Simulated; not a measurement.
**Simulated XPS, UPS and emission spectra of GeSe**

Wanted: projected DOS of GeSe, weighted into photoemission and X-ray emission spectra, at several levels of theory.

From the literature, measured:
- Band energy, valence band maximum against vacuum level: -4.6 eV (UPS, He I; fragments of melt-grown crystal, air exposed; surface possibly chemically modified by surroundings; Ge-rich crystal with oxides; bulk-to-nanoflake trend opposite to the paper's DFT). “Liquid-Phase Exfoliated GeSe Nanoflakes for Photoelectrochemical-Type Photodetectors and Photoelectrochemical Water Splitting”, 2020, pmc:8011798.

Method: DFT, LDA, plane-wave PAW, default files, scalar-relativistic, in the first sound run; inputs show where later runs differ.

The database entry behind the starting cell differs from later determinations by our own check (about 0.3 % short), so it need not match the best structure at ambient conditions.

### Step 1. The structure

It takes space group Pnma (No. 62, orthorhombic). The conventional cell has a = 10.790 Å, b = 3.820 Å, c = 4.380 Å, α = 90.00°, β = 90.00°, γ = 90.00°. Nearest to Se lie 3 Ge at 2.54 to 2.58 Å. Nearest to Ge lie 3 Se at 2.54 to 2.58 Å. Farther neighbours and most contacts between anions are not listed.

As a file:

```cif
data_structure
_symmetry_space_group_name_H-M 'Pnma'
_symmetry_Int_Tables_number 62
_cell_length_a 10.7900
_cell_length_b 3.8200
_cell_length_c 4.3800
_cell_angle_alpha 90.000
_cell_angle_beta 90.000
_cell_angle_gamma 90.000
_cell_volume 180.53
loop_
_atom_site_label
_atom_site_type_symbol
_atom_site_symmetry_multiplicity
_atom_site_Wyckoff_symbol
_atom_site_fract_x
_atom_site_fract_y
_atom_site_fract_z
_atom_site_occupancy
Se1 Se 4 c 0.14800 0.25000 0.50300 1
Ge1 Ge 4 c 0.87900 0.25000 0.10600 1
```

### Step 2. The base run

The base run gives the projected DOS, from which the spectra are built. The DOS is taken on a denser mesh than the density.

Contents of input.yaml:

```yaml
crystal:
  lattice:
    - [10.79, 0.0, 0.0]
    - [0.0, 3.82, 0.0]
    - [0.0, 0.0, 4.38]
  atoms:
    - { symbol: Se, position: [0.148, 0.25, 0.503] }
    - { symbol: Se, position: [0.648, 0.25, 0.997] }
    - { symbol: Se, position: [0.352, 0.75, 0.003] }
    - { symbol: Se, position: [0.852, 0.75, 0.497] }
    - { symbol: Ge, position: [0.879, 0.25, 0.106] }
    - { symbol: Ge, position: [0.379, 0.25, 0.394] }
    - { symbol: Ge, position: [0.621, 0.75, 0.606] }
    - { symbol: Ge, position: [0.121, 0.75, 0.894] }
kpoints:
  mp_grid: { grid: [2, 6, 6] }
  band_path:
    path:
      - [0.0, 0.0, 0.0]
      - [0.5, 0.0, 0.0]
      - [0.5, 0.5, 0.0]
      - [0.0, 0.5, 0.0]
      - [0.0, 0.0, 0.0]
      - [0.0, 0.0, 0.5]
      - [0.5, 0.0, 0.5]
      - [0.5, 0.5, 0.5]
      - [0.0, 0.5, 0.5]
      - [0.0, 0.0, 0.5]
    npoints: 10
scf:
  occupations: { method: fermi_dirac, width: 0.02 }
  n_extra_bands: 20
hamiltonian:
  xc: lda
  pseudopotentials: { kind: paw }
output:
  forces: true
  stress: true
  dos:
    projected: true
    de: 0.05
    e_range: [-28, 12]
    nscf_kmesh: { grid: [4, 12, 10] }
  fatbands: true
```

Launch:

```
> dft run input.yaml --threads 4 --pin off --max-ram 8192MiB --backend cpu --events-out ev --progress --plain --runs-dir out
```

Numbers of over 12 decimals in the logs are rounded to 6 here.

The log of the run:

```text
scf.n_extra_bands = 20 over 60 filled bands (N_el = 120.0): the run solves 80 bands
Engine: dft, aarch64-unknown-linux-gnu
Pseudopotentials: kind: paw
Pseudopotential: Se, paw, valence charge 16, recommended cutoff 420 eV (normal), Se.paw
Pseudopotential: Ge, paw, valence charge 14, recommended cutoff 420 eV (normal), Ge.paw
Functional definition: SPW92
  exchange = slater_x
  correlation = pw_c
Crystal: 8 atoms, lattice volume = 180.534 Å³
Basis set: ecut = 420 eV, 3547 PW (Γ)
Bands: 80, of which v1, the nominal top of the filled ones, is band 60 counted from 1 (59 counted from 0)
Symmetry: 8 space group operations
Space group: Pnma (ITA 62), of the structure as read, at distance tolerance 5.7e-5 Å
k-points: 32 of 72
Non-local potential: Se, projectors of the file, l = 0: 2, l = 1: 2, l = 2: 3, l = 3: 1
Non-local potential: Ge, projectors of the file, l = 0: 2, l = 1: 2, l = 2: 3, l = 3: 1
PAW form: soft (Blöchl's): semilocal exchange-correlation on the pseudo side does not see the compensation charge
PAW frozen core: Se, regenerated for the run's functional, and the local potential with it (the file was generated under x = pbe(κ = 0.804, μ = 0.219515), c = pbe(β = 0.066725))
PAW frozen core: Ge, regenerated for the run's functional, and the local potential with it (the file was generated under x = pbe(κ = 0.804, μ = 0.219515), c = pbe(β = 0.066725))
PAW one-centre angular grid: Se, 590 points (default); XC on 64 Gauss nodes
PAW one-centre angular grid: Ge, 590 points (default); XC on 64 Gauss nodes
Initial density: superposition of atomic densities (neutral atoms: chi_scale 0, normalization atom), corrected by the library's trained network
Initial wavefunctions: pseudopotential atomic-orbital guess
Functional: x = slater, c = lda
SCF iter   1: F=—  HF=-38397.606278 eV  |F-HF|=—  |Δ(HF+E_count)|=         —  Δρ=4.47e-3  dr2=2.06e-2  ethr=1.77e-3  ⟨swp⟩=6.0  Hψ=9483  notcnv=0  defer=70
preconditioner: auto → Resta (q_TF=auto, 2.549 Å⁻¹)  ε∞=2.4  [insulator: Δε(μ)=0.566 eV  Ē_g=20.657 eV  σ=0.020 eV  W_gap=1.00  n_scr=56 (ndim 8)  ℏωp=24.7 eV  f_vac=0.000  D(μ)=0.00/eV (n_scr^D=0)  ε∞_Penn≈2.4]
SCF iter   2: F=—  HF=-38397.597484 eV  |F-HF|=—  |Δ(HF+E_count)|=   8.79e-3  Δρ=2.31e-3  dr2=6.94e-3  ethr=1.72e-5  ⟨swp⟩=2.0  Hψ=4412  notcnv=0  defer=428
SCF iter   3: F=—  HF=-38397.595618 eV  |F-HF|=—  |Δ(HF+E_count)|=   1.87e-3  Δρ=5.64e-4  dr2=4.09e-4  ethr=5.78e-6  ⟨swp⟩=2.0  Hψ=2834  notcnv=0  defer=428
SCF iter   4: F=—  HF=-38397.595370 eV  |F-HF|=—  |Δ(HF+E_count)|=   2.48e-4  Δρ=1.42e-4  dr2=4.59e-5  ethr=3.41e-7  ⟨swp⟩=2.1  Hψ=4064  notcnv=0  defer=428
SCF iter   5: F=—  HF=-38397.595358 eV  |F-HF|=—  |Δ(HF+E_count)|=   1.21e-5  Δρ=4.17e-5  dr2=1.94e-6  ethr=3.83e-8  ⟨swp⟩=2.2  Hψ=2963  notcnv=0  defer=428
SCF iter   6: F=-38397.595358 eV  HF=-38397.595358 eV  |F-HF|=1.95e-9  |Δ(HF+E_count)|=   9.89e-8  Δρ=5.02e-6  dr2=3.29e-8  ethr=8.33e-11  ⟨swp⟩=8.6  Hψ=12552  notcnv=0
SCF 1 converged in 6 iterations: F = -38397.595358 eV  dr2 = 3.29e-8
  greatest PAW one-centre occupation: 1.000 electrons in one spin orbital (limit 2), on the Se atom at site 3 (counted from 0), in its partial waves of l = 2
NSCF: frozen V_eff on 91 k-points
NSCF: frozen V_eff on 126 k-points
SCF converged after 6 iterations
Free energy (F): -38397.595358 eV
Harris-Foulkes:  -38397.595358 eV  (|F-HF|=1.95e-9)
Internal energy: -38397.595358 eV  (E = F + TS)
E sigma→0 (E₀):  -38397.595358 eV
Entropy (-TS):   -0.000000 eV (-0.000 meV/atom)
Fermi energy:    8.864734 eV
--- Per-component energies (eV) ---
  E_band       = -2098.697118
  E_kinetic    = 917.606492
  E_local      = -18692.420028  (includes V_loc(G=0)·N_el)
  E_nonlocal   = -687.080769
  E_hartree    = 8697.870953
  E_xc         = -715.232897
  E_vxc        = -653.848700  (∫ρ·V_xc dr)
  E_paw        = -15053.930229  (= ΣΔE_a)
  E_vpaw       = -378.706574  (= ΣTr[D̂ρ^β])
  E_aug_tail   = -0.001330  (compensation charges beyond the density's cutoff)
  E_ewald      = -12880.910302
  E_core_change = 16.502754  (= ΣΔE_core)
  E_smearing   = -0.000000  (= −TS)
  E_closure    = 0.000000  (closes the sum)
  Σ components = -38397.595358   (vs F -38397.595358, Δ=0.00e0)
--- Forces (eV/Å), atoms counted from 1 ---
  atom   1  Se    -0.12464806    -0.00000000     0.10066687
  atom   2  Se    -0.12464806     0.00000000    -0.10066687
  atom   3  Se     0.12464806    -0.00000000     0.10066687
  atom   4  Se     0.12464806     0.00000000    -0.10066687
  atom   5  Ge     0.01048378    -0.00000000     0.11108435
  atom   6  Ge     0.01048378     0.00000000    -0.11108435
  atom   7  Ge    -0.01048378    -0.00000000     0.11108435
  atom   8  Ge    -0.01048378     0.00000000    -0.11108435
  max |Σ_I F_I| component: 1.39e-17 eV/Å
--- Stress (GPa, compression-positive) ---
       -0.923232      -0.000000      -0.000000
       -0.000000      -1.626025      -0.000000
       -0.000000      -0.000000      -2.312617
  P = ⅓ Tr σ = -1.6206 GPa (-16.206 kbar)
--- Band table (eV; the first three rows and the last of 32) ---
  k-point 0: bands = [... 56 lower, 7.2647, 7.4542, 7.7458, 8.4659, 9.1473, 11.1818, 11.2526, 11.2597, ... 16 higher]
  k-point 1: bands = [... 56 lower, 7.2595, 7.2699, 7.9072, 8.3826, 9.2890, 10.5865, 11.1510, 11.2744, ... 16 higher]
  k-point 2: bands = [... 56 lower, 7.1143, 8.0141, 8.0469, 8.5683, 9.5854, 9.9109, 10.1071, 10.6108, ... 16 higher]
  k-point 31: bands = [... 56 lower, 7.0736, 7.0736, 7.0736, 7.0736, 11.0714, 11.0714, 11.0714, 11.0714, ... 16 higher]
```

The job ended after 38 s (4 threads of Arm Neoverse V2, shared host; peak memory 1.2 GiB; 2.5 min of CPU time).

Numbers from this step:

```
free energy                                    : -38397.5954 eV
Fermi energy                                   : 8.865 eV
symmetry operations                            : 8
pressure                                       : -1.621 GPa
gap on the k-mesh                              : 0.5790 eV
zero of energy                                 : valence-band maximum
share of occupied states in no projected shell : 0.0031 of the occupied states in the window
gap on the path                                : 0.5914 eV
least direct gap on the path                   : 0.6814 eV
valence top on path                            : -0.0124 eV
```

Electronic bands along the path, in eV, zero at the valence-band maximum; v1 is the highest filled band, c1 the lowest empty one:

```
  point     v4     v3     v2     v1    c1    c2    c3    c4
      Γ  -1.30  -1.11  -0.82  -0.10  0.58  2.61  2.68  2.69
halfway  -1.70  -1.39  -0.69  -0.17  1.37  2.38  2.51  2.81
      X  -1.62  -1.62  -0.40  -0.40  2.30  2.30  2.47  2.47
halfway  -1.79  -1.79  -0.51  -0.51  1.48  1.48  2.43  2.43
      S  -1.63  -1.63  -1.63  -1.63  1.42  1.42  1.42  1.42
halfway  -1.55  -1.55  -1.48  -1.48  1.22  1.22  1.27  1.27
      Y  -1.50  -1.50  -1.23  -1.23  1.08  1.08  1.13  1.13
halfway  -1.63  -0.78  -0.78  -0.60  1.02  1.10  1.93  2.47
      Γ  -1.30  -1.11  -0.82  -0.10  0.58  2.61  2.68  2.69
halfway  -1.35  -1.02  -0.35  -0.24  0.98  1.44  2.04  2.37
      Z  -1.05  -1.05  -0.42  -0.42  1.28  1.28  2.02  2.02
halfway  -0.80  -0.80  -0.45  -0.45  1.28  1.28  2.05  2.05
      U  -0.66  -0.66  -0.53  -0.53  1.33  1.33  1.99  1.99
halfway  -1.64  -1.64  -1.23  -1.23  2.71  2.71  3.26  3.26
      R  -1.50  -1.50  -1.50  -1.50  2.50  2.50  2.50  2.50
halfway  -1.95  -1.95  -1.44  -1.44  2.61  2.61  2.92  2.92
      T  -2.27  -2.27  -1.56  -1.56  2.90  2.90  3.23  3.23
halfway  -1.64  -1.64  -0.81  -0.81  1.68  1.68  3.28  3.28
      Z  -1.05  -1.05  -0.42  -0.42  1.28  1.28  2.02  2.02
```

Of the projections kept (Se s, Se p, Ge s, Ge p, not projected), the largest for each band there; the rest of the weight can lie on other orbitals:

```
point         v4         v3         v2         v1         c1         c2         c3         c4
    Γ  Se p 0.80  Se p 0.61  Se p 0.73  Se p 0.63  Ge p 0.73  Ge p 0.42  Ge p 0.40  Ge p 0.62
    X  Se p 0.77  Se p 0.77  Se p 0.72  Se p 0.72  Ge p 0.53  Ge p 0.53  Ge p 0.42  Ge p 0.42
    S  Se p 0.41  Se p 0.41  Se p 0.41  Se p 0.41  Ge p 0.51  Ge p 0.51  Ge p 0.51  Ge p 0.51
    Y  Se p 0.44  Se p 0.44  Se p 0.55  Se p 0.55  Ge p 0.59  Ge p 0.59  Ge p 0.43  Ge p 0.43
    Γ  Se p 0.80  Se p 0.61  Se p 0.73  Se p 0.63  Ge p 0.73  Ge p 0.42  Ge p 0.40  Ge p 0.62
    Z  Se p 0.39  Se p 0.39  Se p 0.53  Se p 0.53  Ge p 0.65  Ge p 0.65  Ge p 0.48  Ge p 0.48
```

The DOS has structure finer than the step of the table below, so its rows give means over 2 eV, whole bins alone (the curve runs from -26.1 to 7.96 eV). Peaks (eV: height): total -24.6: 381; Se 4p -3.3: 3.50, -2.7: 3.65, -2.1: 4.59, -1.3: 4.10; Ge 4p -3.3: 1.77, -2.1: 1.74, 3.2: 4.25, 4.5: 3.14; Ge 4s -14.2: 0.412, -8.1: 3.23, -7.7: 2.84, -0.7: 0.910; Se 4s -12.8: 10.1.

DOS against E, zero at the valence-band maximum; means over each step; values in states/eV/cell:

```
E (eV)   total    Se 4p    Ge 4p   Ge 4s    Se 4s    Ge 3d
   -24    20.0  0.00578  0.00103  9.5e-5  0.00355     20.0
   -22       0        0        0       0        0        0
   -20       0        0        0       0        0        0
   -18       0        0        0       0        0        0
   -16       0        0        0       0        0        0
   -14    2.42   0.0560    0.357   0.270     1.73  0.00161
   -12    1.58   0.0125    0.182  0.0536     1.33  0.00211
   -10  0.0332  0.00978  0.00189  0.0198  0.00162        0
    -8    3.43    0.923    0.151    2.09    0.250   6.2e-4
    -6   0.882    0.301    0.163   0.304    0.111        0
    -4    4.43     2.66     1.50   0.172   0.0731  0.00196
    -2    5.71     3.65     1.46   0.454   0.0761  0.00236
     0    1.62    0.947    0.341   0.280   0.0228        0
     2    4.58     1.08     2.78   0.192    0.230   6.6e-4
     4    5.41     1.42     3.18  0.0908    0.104   5.5e-4
     6    3.10    0.597     1.20  0.0307   0.0387        0
```

Simulated valence spectra by photon energy, shown to 13 eV, since a deeper line would dwarf them at some energies; the 100 % can be that line's tail at the edge; this run's widths, added to any smearing of the DOS itself: Gaussian 0.6 eV, Lorentzian 0.05 eV plus 0.08 an eV of depth. Table of intensity by binding energy, zero at the valence-band maximum; values in % of the maximum within 13 eV:

```
binding energy (eV)  21.2 eV  40.8 eV  100 eV  1486.7 eV  8047.8 eV
                 -1     1.53     2.19    7.45       2.94       1.37
                  0     14.8     16.2    17.5       17.5       10.5
                  1     79.8     84.8    65.1       88.8       54.2
                  2     99.6     99.3    69.3       98.9       52.9
                  3     83.4     83.0    59.7       82.9       43.3
                  4     69.4     69.6    52.5       70.1       36.4
                  5     37.9     39.7    36.2       41.7       22.9
                  6     8.62     14.9    27.1       21.5       18.6
                  7     11.6     24.6    42.4       37.6       36.9
                  8     20.8     44.6    68.2       66.6       66.6
                  9     11.6     25.5    46.4       38.6       37.2
                 10     2.35     7.43    27.2       13.2       11.1
                 11     1.01     6.74    30.7       14.1       12.6
                 12        -     14.2    50.8       33.3       36.3
```

Maxima picked by a test of local sharpness, so broad peaks and shoulders can be missing; peaks within 0.45 eV of a curve's cut are left out. Valence peaks, by row:

```
photon energy (eV)  binding energy (eV)  height (% of the maximum within 13 eV)  main shell  its share (%)
              21.2                8.164                                   21.08       Se 4p           93.8
              21.2                1.914                                     100       Se 4p          87.91
              40.8                24.61                                     296       Ge 3d           99.9
              40.8                13.06                                   35.66       Se 4s          72.14
              40.8                8.164                                   45.32       Ge 4s          48.43
              40.8                1.864                                     100       Se 4p          79.93
               100                24.61                                    3746       Ge 3d          99.99
               100                13.11                                   101.1       Se 4s          61.62
               100                8.164                                   69.26       Ge 4s           53.8
               100                1.664                                   70.29       Se 4p          57.81
               100                1.564                                    70.3       Se 4p          56.74
              1487                24.61                                     638       Ge 3d          99.92
              1487                13.06                                    85.6       Se 4s          82.59
              1487                8.164                                   67.57       Ge 4s          58.73
              1487                1.814                                     100       Se 4p          72.28
              8048                24.61                                   42.96       Ge 3d          98.68
              8048                13.06                                   100.7       Se 4s             92
              8048                8.164                                   67.56       Ge 4s          73.26
              8048                1.314                                   57.04       Se 4p          53.15
```

The intensity has structure finer than the step of the table below, so its rows give means over 2 eV, whole bins alone (the curve runs from -26.1 to 1.46 eV). Peaks (eV: height): Se K-beta valence -2.2: 100.0; Se K-beta valence, E along x -2.0: 99.0; Se K-beta valence, E along y -2.3: 101; Se K-beta valence, E along z -2.2: 101; Se L3-N1 -13.0: 99.9.

Shapes are the site's partial DOS without matrix elements, which overweights lines from ligand s bands. Table of intensity by emission energy less the core level's binding energy, zero at the valence-band maximum; means over each step; 7 of 10 lines; values in % of the unpolarised maximum:

```
emission energy less the core level's binding energy (eV)  Se K-beta valence  Se K-beta valence, E along x  Se K-beta valence, E along y  Se K-beta valence, E along z  Se L3-N1  Ge K-beta valence  Ge K-beta valence, E along x
                                                      -24              0.831                         0.839                         0.825                         0.829      1.20              0.996                          1.04
                                                      -22              0.988                         0.997                         0.982                         0.987      1.72               1.32                          1.38
                                                      -20               1.25                          1.26                          1.24                          1.25      2.85               1.93                          2.01
                                                      -18               1.70                          1.71                          1.69                          1.69      5.78               3.26                          3.41
                                                      -16               2.54                          2.58                          2.53                          2.52      17.6               7.31                          7.74
                                                      -14               4.15                          4.22                          4.13                          4.10      71.0               18.0                          18.5
                                                      -12               6.33                          6.40                          6.36                          6.22      57.9               16.2                          16.1
                                                      -10               13.2                          13.4                          13.5                          12.9      14.8               11.6                          12.3
                                                       -8               26.0                          26.1                          26.9                          25.0      14.1               18.1                          19.9
                                                       -6               38.6                          38.4                          38.3                          39.0      9.33               38.4                          38.7
                                                       -4               78.0                          75.7                          78.4                          79.8      6.01               87.6                          83.3
                                                       -2               95.7                          95.9                          94.8                          96.4      5.10               92.2                          99.8
                                                        0               50.5                          55.0                          44.5                          52.2      2.20               41.4                          53.0
```

(Part 1 of 3 ends here.)

[Logs are printed without paths, hosts, clocks, repeated set-up lines and the standing remarks that a program may print on its own settings, such as how far it seeks lower states.]

[Hosts, paths, dates, database ids (printed as entryN), source tags and the programs' standing remarks are cut or masked in the printed files.]

[Maps of the electrostatic potential energy from the program leave out the sawtooth potential of an applied field or a dipole correction, so their vacuum need not be flat; work functions include it.]

[Peak lists hold at most the 14 tallest peaks of each spectrum; further lines can be left out.]
